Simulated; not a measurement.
# CrAgS2: which magnetic order is lowest, part 2 of 2

A self-consistent run ends on one state, which hangs on the start. Several orders of CrAgS2 are therefore started and their energies compared.

Plane-wave spin-polarised DFT; first run at PBE with U = 3.5 eV on Cr d; each input names its own settings.

So far. Step 2 (Order 1, typed as ferro +): The run ends ferromagnetic, with moments up to 2.92 μB.

The database entry behind the starting cell differs from later determinations by our own check (c about 0.3 % short), so it need not match the best structure at ambient conditions.

## (2) Order 1, typed as ferro + (continued)

Level of this step: PBE with U = 3.5 eV on Cr d; plane-wave spin-polarised DFT, collinear, PAW, self-consistent single point; PAW set soft_1.

ELF in the ac plane of the conventional cell at fractional y = 0.000, with atoms of Cr and Ag and S within 0.2 Å of it. It is the smooth field of the valence electrons, not physical close to the nuclei.

Ten even steps from '_' (0.02) to '@' (0.83), each cell a mean:
```
##**==::::====++==--::::==**
....::==**%%%%%%%%##++--....
--::::::::--==++==--::::::--
%%##++==::....__....--==**##
====----::..______..::--====
####%%##++--____..==**##%%##
..--%%@@@@++::..--##@@@@**::
**####**==::......::==**####
......::----======--::......
____..--**%%@@@@@@##++::____
______..::----==----::..____
______....::::::::::....____
______......::::::......____
______::--++****++==--..____
____..==**%%@@@@@@%%++--____
......::::----------::......
######**==::......--++######
..--%%@@%%++::..--**@@@@**::
%%%%%%**==::......::++##%%%%
::::......::::--::::......::
______....::::::::....______
______::--++++++++==--..____
....::==**%%%%%%%%##**--::..
%%##==::::--======--::--**%%
```
Columns run along a (3.5 Å), rows up along c (20.5 Å), edges of the conventional cell, whose origin can differ from the input's. Atoms in or near the plane, at fractional coordinates: Cr at (0.00, 0.00), Ag at (0.00, 0.84), S at (0.00, 0.73), S at (0.00, 0.27).

## (3) Order 2, typed as antiferro q=(0,0,1/2) +−

Wavevectors q are in fractions of the reciprocal vectors of the first cell as typed.

Opposed moments come next; the k mesh has the same density, so that energies compare.

To compare like with like, the orbital state of the lowest run so far is carried over.

The cell is doubled to 8 atoms to hold this order.

input.yaml

```yaml
crystal:
  lattice:
    - [1.7487, 1.0096124157, 6.827]
    - [-1.7487, 1.0096124157, 6.827]
    - [0.0, -4.038449663, 13.654]
  atoms:
    - { symbol: Cr, position: [0.0, 0.0, 0.0], spin: 3.0 }
    - { symbol: Cr, position: [0.0, 0.0, 0.5], spin: -3.0 }
    - { symbol: Ag, position: [0.156, 0.156, 0.078] }
    - { symbol: Ag, position: [0.156, 0.156, 0.578] }
    - { symbol: S, position: [0.2713, 0.2713, 0.13565] }
    - { symbol: S, position: [0.2713, 0.2713, 0.63565] }
    - { symbol: S, position: [0.7341, 0.7341, 0.36705] }
    - { symbol: S, position: [0.7341, 0.7341, 0.86705] }
magnetization:
  spin_polarized: true
kpoints:
  mp_grid: { grid: [8, 8, 4] }
hamiltonian:
  xc: pbe
  hubbard:
    occupation_matrices:
      a0_more:
        matrix:
          - [0.9874, 0.0, 0.0, 0.0, 0.0]
          - [0.0, 0.6727, 0.0, 0.0, 0.2088]
          - [0.0, 0.0, 0.6727, 0.2088, 0.0]
          - [0.0, 0.0, 0.2088, 0.8474, 0.0]
          - [0.0, 0.2088, 0.0, 0.0, 0.8474]
      a0_less:
        matrix:
          - [0.0598, 0.0, 0.0, 0.0, 0.0]
          - [0.0, 0.2003, 0.0, 0.0, -0.0946]
          - [0.0, 0.0, 0.2003, -0.0946, 0.0]
          - [0.0, 0.0, -0.0946, 0.1307, 0.0]
          - [0.0, -0.0946, 0.0, 0.0, 0.1307]
    sites:
      - { site: 0, l: d, u_eff: 3.5, starting_ns: [{ spin: up, occupation_matrix: a0_more }, { spin: down, occupation_matrix: a0_less }] }
      - { site: 1, l: d, u_eff: 3.5, starting_ns: [{ spin: up, occupation_matrix: a0_less }, { spin: down, occupation_matrix: a0_more }] }
    projectors: ortho-atomic
  pseudopotentials: { kind: paw, paw: { folder: soft_1 } }
scf:
  occupations: { method: fermi_dirac, width: 0.05 }
  lower_state_search: "off"
checkpoint:
  write: ground.run
  compress: false
  write_wavefunctions: false
  write_every: 100000
```

Run with:

```sh
> dft run input.yaml --threads 4 --pin off --max-ram 8192MiB --backend cpu --events-out ev --progress --plain --runs-dir out
```

Numbers of over 12 decimals in the logs are rounded to 6 here.

Output:

```text
[...]
Crystal: 8 atoms, lattice volume = 144.638 Å³
Basis set: ecut = 420 eV, 2823 PW (Γ)
Bands: 58, of which v1, the nominal top of the filled ones, is band 45 counted from 1 (44 counted from 0)
Symmetry: 2 space group operations
[...]
k-points: 78 of 256 (time reversal used)
[...]
Starting moments: Σ|m| = 6 μB on 2 of 8 sites
Starting magnetic order: antiferromagnet; a translation exchanges its spin sublattices: spin-degenerate at every k-point
[...]
SCF iter   1: F=—  HF=-25546.155245 eV  |F-HF|=—  |Δ(HF+E_count)|=         —  Δρ=3.68e-2 (↑3.68e-2 ↓3.68e-2)  dr2=1.91e1  dr2_m=4.53e-1  M=0.000 μB ∫|m|=7.315 μB  β_m=1.00  ethr=3.10e-3  ⟨swp⟩=6.5  Hψ=18629  notcnv=0  defer=43
[...]
SCF iter  14: F=-25544.567346 eV  HF=-25544.567346 eV  |F-HF|=2.21e-8  |Δ(HF+E_count)|=   6.05e-8  Δρ=4.21e-6 (↑4.21e-6 ↓4.21e-6)  dr2=7.64e-8  dr2_m=1.37e-8  M=0.000 μB ∫|m|=7.163 μB  ethr=1.11e-10  ⟨swp⟩=2.5  Hψ=14356  notcnv=0
SCF 1 converged in 14 iterations: F = -25544.567346 eV  dr2 = 7.64e-8
[...]
SCF converged after 14 iterations
Magnetization: 0.0000 μB (45.0000 up, 45.0000 down)
Absolute magnetization: 7.1677 μB (∫|ρ↑−ρ↓|, with the PAW one-centre terms)
[...]
Per-site moments (μB) at R_I (Å): [(2.863012, 0.984091), (-2.863012, 0.984091), (0.00022793, 0.97410196125), (-0.00022793, 0.97410196125), (-0.046406, 0.97410196125), (0.046406, 0.97410196125), (0.035071, 1.009126), (-0.035071, 1.009126)]
Free energy (F): -25544.567346 eV
[...]
Internal energy: -25544.567337 eV  (E = F + TS)
E sigma→0 (E₀):  -25544.567341 eV
Entropy (-TS):   -0.000009 eV (-0.001 meV/atom)
Fermi energy:    10.507741 eV
[...]
--- Specified on-site occupations, and those of the state reported ---
  electrons in the specified blocks: 9.4988 specified, 9.4959 found
  site 1 (l=d) ↓: largest change of an orbital's occupation 0.0300; electrons 4.0276 specified, 3.9969 found; spectral distance 0.0259
  site 0 (l=d) ↑: largest change of an orbital's occupation 0.0300; electrons 4.0276 specified, 3.9969 found; spectral distance 0.0259
[...]
Occupation matrices written to <dir>
```

Run time: 6.9 s. Hardware: 4 threads of AMD EPYC 9B45 (Zen 5), shared host; peak memory 1.3 GiB; 27 s of CPU time.

Site moment by atom:

| atom | site moment (μB) |
| --- | --- |
| Cr1 | 2.86 |
| Cr2 | -2.86 |
| Ag3 | 0.00 |
| Ag4 | 0.00 |
| S5 | -0.05 |
| S6 | 0.05 |
| S7 | 0.04 |
| S8 | -0.04 |

The run ends antiferromagnetic, with moments up to 2.86 μB, 8.49 meV an atom above the first run in free energy.

## (4) Ranking

Lowest of the starts tried; no proof of the ground state. Ranking, by row:

| typed order | final state | order kept | energy over the lowest (meV an atom) | energy (meV a magnetic atom) | largest moment (μB) | net moment (μB a cell) | atoms |
| --- | --- | --- | --- | --- | --- | --- | --- |
| ferro + | ferromagnetic | yes | 0 | 0 | 2.923 | 3 | 4 |
| antiferro q=(0,0,1/2) +- | antiferromagnetic | yes | 8.492 | 33.97 | 2.863 | 0 | 8 |

## (5) What came out

```json
{
  "lowest state found": "ferromagnetic (typed ferro +)",
  "largest site moment in that state": "2.92 μB",
  "net moment a cell in that state": "3 μB",
  "next state": "antiferromagnetic, 34.0 meV a magnetic atom higher"
}
```

What this shows: Of the runs that finished, the ferromagnetic state from the start «ferro +» lies lowest, with moments up to 2.92 μB, 34 meV a magnetic atom below the next, an antiferromagnetic state. The moments on Cr change by no more than 3 % between the orders, so they keep their size. A coupling run on the lowest state with moments reads a negative rotation (-1.7 meV a cell at q = (-0.50, -0.50, -0.50) of its cell, a point of a coarse mesh), so another order, collinear or not, may lie lower; for orders in the ranking the self-consistent energies outweigh this reading.

**Limits.** Only 2 distinct end states were reached, which is no proof of the ground state: further patterns and wavevectors are not in the ranking. The cell is a database entry; whether it is the phase that this substance takes at low temperature was not checked, so the results belong to this structure alone.

[Logs and program files are shortened in this print: banners, set-up blocks, solver, clock and traceback lines can be left out without a mark of their own.]

[Logs are printed without paths, hosts, clocks, repeated set-up lines and the standing remarks that a program may print on its own settings, such as how far it seeks lower states.]

[Hosts, paths, dates, database ids (printed as entryN), source tags and the programs' standing remarks are cut or masked in the printed files.]

[Where a cell is said to come from a database of computed structures, the database is the Materials Project.]
